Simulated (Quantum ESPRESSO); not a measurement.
# BaF2 (Frankdicksonite): potentials for phonons, part 2 of 3

Wanted: the same phonon run on BaF2 (Frankdicksonite) at several levels.

Quantum ESPRESSO 7.5; DFT LDA, scalar-relativistic, plane waves, PseudoDojo norm-conserving pseudopotentials.

So far. Step 2 (A probe with smearing): A gap of 6.5 eV opens on this mesh, so the crystal is taken as an insulator; the start stands at -4.1 GPa. Step 4 (Ground state): The cell stands at -0.01 GPa, close enough for phonons.

## 5. Zone-centre response

At q = 0 one unit cell holds all displacements; symmetry groups them into irreducible representations that are solved one by one. The response to a field gives ε∞ and the Born charges, which polar modes need.

ph.in reads:

```
phonons
 &inputph
    prefix='x',
    outdir='./tmp',
    fildyn='g.dyn',
    tr2_ph=1.0d-18,
    epsil=.true.,
 /
0.000000000000 0.000000000000 0.000000000000
```

Command:

```console
$ OMP_NUM_THREADS=1 mpirun -n 8 ph.x -nk 8 -in ph.in > ph.out
```

Log:

```text
[banners, grids, parts of the stress and lines that vanish by symmetry left out]
[banner, memory and clock lines left out]
Program PHONON v.7.5

     ./tmp/x.save/

     IMPORTANT: XC functional enforced from input :
     Exchange-correlation= PW
                           (   1   4   0   0   0   0   0)
     Any further DFT definition will be discarded
     Please, verify this is what you really want

     G-vector sticks info

     Reading collected, re-writing distributed wavefunctions in ./tmp/

     Number and degeneracy of irreps per q-point
       N         xq(1)         xq(2)         xq(3)   N irreps
       1   0.000000000   0.000000000   0.000000000       3
        3   3   3

     Calculation of q =    0.0000000   0.0000000   0.0000000

     phonons

     bravais-lattice index     =            0
     lattice parameter (alat)  =       8.0976  a.u.
     unit-cell volume          =     375.4492 (a.u.)^3
     number of atoms/cell      =            3
     number of atomic types    =            2
     kinetic-energy cut-off    =      84.0000  Ry
     charge density cut-off    =     336.0000  Ry
     convergence threshold     =      1.0E-18
     beta                      =       0.7000
     number of iterations used =            4
     Exchange-correlation= PW
                           (   1   4   0   0   0   0   0)

     celldm(1)=    8.09758  celldm(2)=    0.00000  celldm(3)=    0.00000
     celldm(4)=    0.00000  celldm(5)=    0.00000  celldm(6)=    0.00000

     crystal axes: (cart. coord. in units of alat)
               a(1) = ( -0.7071  0.0000  0.7071 )
               a(2) = (  0.0000  0.7071  0.7071 )
               a(3) = ( -0.7071  0.7071  0.0000 )

     reciprocal axes: (cart. coord. in units 2 pi/alat)
               b(1) = ( -0.7071 -0.7071  0.7071 )
               b(2) = (  0.7071  0.7071  0.7071 )
               b(3) = ( -0.7071  0.7071 -0.7071 )

     Atoms inside the unit cell:

     Cartesian axes

     site n.  atom      mass           positions (alat units)
        1  Ba    137.3270   tau(    1) = (    0.00000    0.00000    0.00000  )
        2  F      18.9984   tau(    2) = (   -1.06066    1.06066    1.06066  )
        3  F      18.9984   tau(    3) = (   -0.35355    0.35355    0.35355  )

     Computing dynamical matrix for
                    q = (   0.0000000   0.0000000   0.0000000 )

     49 Sym.Ops. (with q -> -q+G )

     G cutoff =  558.0721  (  39189 G-vectors)     FFT grid: ( 48, 48, 48)
     number of k points=    29
                       cart. coord. in units 2pi/alat
        k(    1) = (   0.0000000   0.0000000   0.0000000), wk =   0.0039062
        k(    2) = (  -0.0883883   0.0883883  -0.0883883), wk =   0.0312500
        k(    3) = (  -0.1767767   0.1767767  -0.1767767), wk =   0.0312500
        [... further k-points left out ...]

     PseudoPot. # 1 for Ba read from file:
     ./pseudo/Ba.upf
     Pseudo is Norm-conserving + core correction, Zval = 10.0
     Using radial grid of 1912 points,  6 beta functions with:
                l(1) =   0
                l(2) =   0
                l(3) =   1
                l(4) =   1
                l(5) =   2
                l(6) =   2

     PseudoPot. # 2 for F  read from file:
     ./pseudo/F.upf
     Pseudo is Norm-conserving + core correction, Zval =  7.0
     Using radial grid of  824 points,  5 beta functions with:
                l(1) =   0
                l(2) =   0
                l(3) =   1
                l(4) =   1
                l(5) =   2

     Mode symmetry, O_h (m-3m)  point group:

     Electric field:
     Dielectric constant
     Born effective charges as d Force / d E

     Atomic displacements:
     There are    3 irreducible representations

     Representation     1      3 modes -  To be done

     Representation     2      3 modes -  To be done

     Representation     3      3 modes -  To be done

     Alpha used in Ewald sum =   2.8000

     Electric Fields Calculation

      iter #   1   av.it.:   6.8
      thresh= 1.000E-02 alpha_mix =  0.700 |ddv_scf|^2 =  5.647E-08

      iter #   2   av.it.:  13.0
      thresh= 2.376E-05 alpha_mix =  0.700 |ddv_scf|^2 =  5.432E-09

      iter #   3   av.it.:  12.7
      thresh= 7.370E-06 alpha_mix =  0.700 |ddv_scf|^2 =  2.756E-11

      iter #   4   av.it.:  13.1
      thresh= 5.250E-07 alpha_mix =  0.700 |ddv_scf|^2 =  8.683E-13

      iter #   5   av.it.:  12.5
      thresh= 9.318E-08 alpha_mix =  0.700 |ddv_scf|^2 =  1.586E-14

      iter #   6   av.it.:  13.1
      thresh= 1.259E-08 alpha_mix =  0.700 |ddv_scf|^2 =  3.974E-17

      iter #   7   av.it.:  13.2
      thresh= 6.304E-10 alpha_mix =  0.700 |ddv_scf|^2 =  1.913E-18

      iter #   8   av.it.:  13.4
      thresh= 1.383E-10 alpha_mix =  0.700 |ddv_scf|^2 =  8.137E-21

     End of electric fields calculation

          Dielectric constant in cartesian axis

          (       2.449192091       0.000000000      -0.000000000 )
          (       0.000000000       2.449192091       0.000000000 )
          (      -0.000000000       0.000000000       2.449192091 )

          Effective charges (d Force / dE) in cartesian axis without acoustic sum rule applied (asr)

           atom    1  Ba    Mean Z*:        2.61731
      Ex  (        2.61731       -0.00000        0.00000 )
      Ey  (       -0.00000        2.61731       -0.00000 )
      Ez  (        0.00000       -0.00000        2.61731 )
           atom    2  F     Mean Z*:       -1.30870
      Ex  (       -1.30870       -0.00000        0.00000 )
      Ey  (        0.00000       -1.30870        0.00000 )
      Ez  (        0.00000        0.00000       -1.30870 )
           atom    3  F     Mean Z*:       -1.30870
      Ex  (       -1.30870        0.00000        0.00000 )
      Ey  (        0.00000       -1.30870       -0.00000 )
      Ez  (       -0.00000        0.00000       -1.30870 )

          Effective charges Sum: Mean:       -0.00009
             -0.00009        0.00000        0.00000
              0.00000       -0.00009        0.00000
              0.00000       -0.00000       -0.00009

          Effective charges (d Force / dE) in cartesian axis with asr applied:
           atom    1  Ba    Mean Z*:        2.61734
      E*x (        2.61734       -0.00000       -0.00000 )
      E*y (       -0.00000        2.61734       -0.00000 )
      E*z (        0.00000       -0.00000        2.61734 )
           atom    2  F     Mean Z*:       -1.30867
      E*x (       -1.30867       -0.00000        0.00000 )
      E*y (        0.00000       -1.30867        0.00000 )
      E*z (        0.00000        0.00000       -1.30867 )
           atom    3  F     Mean Z*:       -1.30867
      E*x (       -1.30867        0.00000       -0.00000 )
      E*y (        0.00000       -1.30867       -0.00000 )
      E*z (       -0.00000        0.00000       -1.30867 )

     Representation #   1 modes #   1   2   3

     Self-consistent Calculation

      iter #   1   av.it.:   7.6
      thresh= 1.000E-02 alpha_mix =  0.700 |ddv_scf|^2 =  5.938E-07

      iter #   2   av.it.:  13.3
      thresh= 7.706E-05 alpha_mix =  0.700 |ddv_scf|^2 =  8.283E-09

      iter #   3   av.it.:  13.2
      thresh= 9.101E-06 alpha_mix =  0.700 |ddv_scf|^2 =  2.193E-11

      iter #   4   av.it.:  13.1
      thresh= 4.683E-07 alpha_mix =  0.700 |ddv_scf|^2 =  4.829E-13

      iter #   5   av.it.:  13.3
      thresh= 6.949E-08 alpha_mix =  0.700 |ddv_scf|^2 =  4.137E-15

      iter #   6   av.it.:  13.5
      thresh= 6.432E-09 alpha_mix =  0.700 |ddv_scf|^2 =  1.124E-17

[...]
End of self-consistent calculation

     Convergence has been achieved

     Representation #   2 modes #   4   5   6

     Self-consistent Calculation

[...]
End of self-consistent calculation

     Convergence has been achieved

     Representation #   3 modes #   7   8   9

     Self-consistent Calculation

      iter #   1   av.it.:   6.7
      thresh= 1.000E-02 alpha_mix =  0.700 |ddv_scf|^2 =  1.495E-07

      iter #   2   av.it.:  13.1
      thresh= 3.866E-05 alpha_mix =  0.700 |ddv_scf|^2 =  1.261E-08

      iter #   3   av.it.:  12.9
      thresh= 1.123E-05 alpha_mix =  0.700 |ddv_scf|^2 =  1.297E-10

      iter #   4   av.it.:  12.9
      thresh= 1.139E-06 alpha_mix =  0.700 |ddv_scf|^2 =  2.173E-13

      iter #   5   av.it.:  13.1
      thresh= 4.662E-08 alpha_mix =  0.700 |ddv_scf|^2 =  7.704E-16

      iter #   6   av.it.:  13.4
      thresh= 2.776E-09 alpha_mix =  0.700 |ddv_scf|^2 =  1.080E-17

      iter #   7   av.it.:  13.7
      thresh= 3.286E-10 alpha_mix =  0.700 |ddv_scf|^2 =  2.773E-19

     End of self-consistent calculation

     Convergence has been achieved

     Number of q in the star =    1
     List of q in the star:
          1   0.000000000   0.000000000   0.000000000

          Dielectric constant in cartesian axis

          (       2.449192091       0.000000000      -0.000000000 )
          (       0.000000000       2.449192091       0.000000000 )
          (      -0.000000000       0.000000000       2.449192091 )

          Effective charges (d Force / dE) in cartesian axis without acoustic sum rule applied (asr)

           atom    1  Ba    Mean Z*:        2.61731
      Ex  (        2.61731       -0.00000        0.00000 )
      Ey  (       -0.00000        2.61731       -0.00000 )
      Ez  (        0.00000       -0.00000        2.61731 )
           atom    2  F     Mean Z*:       -1.30870
      Ex  (       -1.30870       -0.00000        0.00000 )
      Ey  (        0.00000       -1.30870        0.00000 )
      Ez  (        0.00000        0.00000       -1.30870 )
           atom    3  F     Mean Z*:       -1.30870
      Ex  (       -1.30870        0.00000        0.00000 )
      Ey  (        0.00000       -1.30870       -0.00000 )
      Ez  (       -0.00000        0.00000       -1.30870 )

          Effective charges Sum: Mean:       -0.00009
             -0.00009        0.00000        0.00000
              0.00000       -0.00009        0.00000
              0.00000       -0.00000       -0.00009

          Effective charges (d Force / dE) in cartesian axis with asr applied:
           atom    1  Ba    Mean Z*:        2.61734
      E*x (        2.61734       -0.00000       -0.00000 )
      E*y (       -0.00000        2.61734       -0.00000 )
      E*z (        0.00000       -0.00000        2.61734 )
           atom    2  F     Mean Z*:       -1.30867
      E*x (       -1.30867       -0.00000        0.00000 )
      E*y (        0.00000       -1.30867        0.00000 )
      E*z (        0.00000        0.00000       -1.30867 )
           atom    3  F     Mean Z*:       -1.30867
      E*x (       -1.30867        0.00000       -0.00000 )
      E*y (        0.00000       -1.30867       -0.00000 )
      E*z (       -0.00000        0.00000       -1.30867 )

     Diagonalizing the dynamical matrix

     q = (    0.000000000   0.000000000   0.000000000 )

 **************************************************************************
     freq (    1) =       0.043481 [THz] =       1.450380 [cm-1]
     freq (    2) =       0.043481 [THz] =       1.450380 [cm-1]
     freq (    3) =       0.043481 [THz] =       1.450380 [cm-1]
     freq (    4) =       6.061763 [THz] =     202.198662 [cm-1]
     freq (    5) =       6.061763 [THz] =     202.198662 [cm-1]
     freq (    6) =       6.061763 [THz] =     202.198662 [cm-1]
     freq (    7) =       7.757232 [THz] =     258.753418 [cm-1]
     freq (    8) =       7.757232 [THz] =     258.753418 [cm-1]
     freq (    9) =       7.757232 [THz] =     258.753418 [cm-1]
 **************************************************************************

     Mode symmetry, O_h (m-3m)  point group:

     freq (   1-   3) =          1.5  [cm-1]   --> T_1u G_15  G_4- I
     freq (   4-   6) =        202.2  [cm-1]   --> T_1u G_15  G_4- I
     freq (   7-   9) =        258.8  [cm-1]   --> T_2g G_25' G_5+ R
```

It took 4.1 min on 8 MPI ranks of Intel Xeon at 2.70GHz, shared host.

Numbers from this step:

```yaml
miss_of_the_charge_sum_rule: 9.00e-5 e
largest_acoustic_frequency_at_the_zone_centre_before_the_sum_rule: 1.45 cm⁻¹
highest_optical_zone_centre_mode_no_lo_to_term: 258.8 cm⁻¹
lowest_optical_zone_centre_mode: 202.2 cm⁻¹
mean_high_frequency_dielectric_constant: 2.449
largest_born_charge_in_size_third_of_the_trace: 2.617 e
```

Born charge (rows field, columns displacement), before the sum rule (e), principal values of the symmetric part by kind of site:

```
atom  atoms with these values    low  middle   high   mean
 Ba1                        1   2.62    2.62   2.62   2.62
  F2                        2  -1.31   -1.31  -1.31  -1.31
```

In full for F2:

```
-1.31  0.00  0.00
 0.00 -1.31  0.00
 0.00  0.00 -1.31
```

High-frequency dielectric tensor:

```
2.45 0.00 0.00
0.00 2.45 0.00
0.00 0.00 2.45
```

The acoustic modes at Γ come out as far as 1.4 cm⁻¹ from zero, where they should vanish, a small numerical error; the Born charges miss their sum rule by 9.0e-5 e, which is good.

## 6. Zone-centre analysis

A rigid shift of the crystal must cost nothing, but grids and finite bases break this; the acoustic sum rule is imposed before the matrix is diagonalised again. With Born charges the intensities follow, and the static dielectric tensor.

dynmat.in reads:

```
 &input
    fildyn='g.dyn',
    asr='simple',
    fileig='dynmat.eig',
    lperm=.true.,
 /
```

Command:

```console
$ dynmat.x -in dynmat.in > dynmat.out
```

Log:

```text
[banner, memory and clock lines left out]
Program DYNMAT v.7.5

     Reading Dynamical Matrix from file g.dyn
     ...Force constants read
     ...epsilon and Z* read
     A direction for q was not specified:TO-LO splitting will be absent

     Polarizability (A^3 units)
     multiply by 0.674280 for Clausius-Mossotti correction
         6.416093    0.000000   -0.000000
         0.000000    6.416093    0.000000
        -0.000000    0.000000    6.416093

     IR activities are in (D/A)^2/amu units

# mode   [cm-1]    [THz]      IR
    1     -0.00   -0.0000    0.0000
    2      0.00    0.0000    0.0000
    3      0.00    0.0000    0.0000
    4    202.18    6.0612    5.3104
    5    202.18    6.0612    5.3104
    6    202.18    6.0612    5.3104
    7    258.73    7.7567    0.0000
    8    258.73    7.7567    0.0000
    9    258.73    7.7567    0.0000

Electronic dielectric permittivity tensor (relative, adimensional)
         2.449192    0.000000   -0.000000
         0.000000    2.449192    0.000000
        -0.000000    0.000000    2.449192

 ... with zone-center polar mode contributions
         7.429445    0.000000    0.000000
         0.000000    7.429445    0.000000
         0.000000    0.000000    7.429445

[end of the log left out, with the tail of the file of modes that dynmat.x writes under the same name]
```

The job ended after 0.77 s (1 thread).

Numbers from this step:

```yaml
highest_optical_zone_centre_mode_no_lo_to_term: 258.7 cm⁻¹
mean_static_dielectric_constant: 7.429
```

Unit eigenvectors of the mass-weighted matrix after the sum rule; no LO-TO term. Modes at Γ, with each element's share of the kinetic energy:

```
mode  frequency (cm⁻¹)  symmetry  Ba %  F %
   1               0.0  acoustic    78   22
   2               0.0  acoustic    78   22
   3               0.0  acoustic    78   22
   4             202.2       T1u    22   78
   5             202.2       T1u    22   78
   6             202.2       T1u    22   78
   7             258.7       T2g     0  100
   8             258.7       T2g     0  100
   9             258.7       T2g     0  100
```

Displacements in mode 5 (202.2 cm⁻¹), the largest set to 1:
```
Ba1  0.01  0.03 -0.28
F2  -0.04 -0.09  1.00
F3  -0.04 -0.09  1.00
```

Displacements in mode 7 (258.7 cm⁻¹), the largest set to 1:
```
Ba1  0.00  0.00  0.00
F2  -0.14  1.00 -0.03
F3   0.14 -1.00  0.03
```

Degenerate modes summed, no LO-TO term. Lines of the infrared spectrum (strongest = 100):

```
position (cm⁻¹)  lines merged  label  IR intensity, relative
            202             3    T1u                     100
            259             3    T2g                     0.0
```

Static dielectric tensor (ions relaxed, fixed cell):

```
7.43 0.00 0.00
0.00 7.43 0.00
0.00 0.00 7.43
```

The rule moves no optical mode by more than 0.1 cm⁻¹.

## 7. Modes along a direction of q (1 0 0)

A longitudinal polar mode sets up a macroscopic field that stiffens it; the term hangs on the direction from which q goes to zero.

dynmat.in reads:

```
 &input
    fildyn='g.dyn',
    asr='simple',
    fileig='dynmat.eig',
    q(1)=1.0,
    q(2)=0.0,
    q(3)=0.0,
 /
```

Command:

```console
$ dynmat.x -in dynmat.in > dynmat.out
```

Log:

```text
[banner, memory and clock lines left out]
Program DYNMAT v.7.5

     Reading Dynamical Matrix from file g.dyn
     ...Force constants read
     ...epsilon and Z* read

     Polarizability (A^3 units)
     multiply by 0.674280 for Clausius-Mossotti correction
         6.416093    0.000000   -0.000000
         0.000000    6.416093    0.000000
        -0.000000    0.000000    6.416093

     IR activities are in (D/A)^2/amu units

# mode   [cm-1]    [THz]      IR
    1     -0.00   -0.0000    0.0000
    2     -0.00   -0.0000    0.0000
    3      0.00    0.0000    0.0000
    4    202.18    6.0612    5.3104
    5    202.18    6.0612    5.3104
    6    258.73    7.7567    0.0000
    7    258.73    7.7567    0.0000
    8    258.73    7.7567    0.0000
    9    352.13   10.5566    5.3104

[end of the log left out, with the tail of the file of modes that dynmat.x writes under the same name]
```

Wall time 0.7 s (1 thread).

This step gave:

```
highest mode moved by the LO-TO term : 352.1 cm⁻¹
```

Zone-centre frequencies as printed; negative means imaginary. Modes:

```
mode  frequency (cm⁻¹)
   1                 0
   2                 0
   3                 0
   4             202.2
   5             202.2
   6             258.7
   7             258.7
   8             258.7
   9             352.1
```

The field moves one mode, from 202 to 352 cm⁻¹; the others stay.

(Part 2 of 3 ends here.)

[Host names and launcher messages were left out of these logs when they were recorded.]

[Logs are printed without paths, hosts, clocks, repeated set-up lines and the standing remarks that a program may print on its own settings, such as how far it seeks lower states.]

[Hosts, paths, dates, database ids (printed as entryN), source tags and the programs' standing remarks are cut or masked in the printed files.]
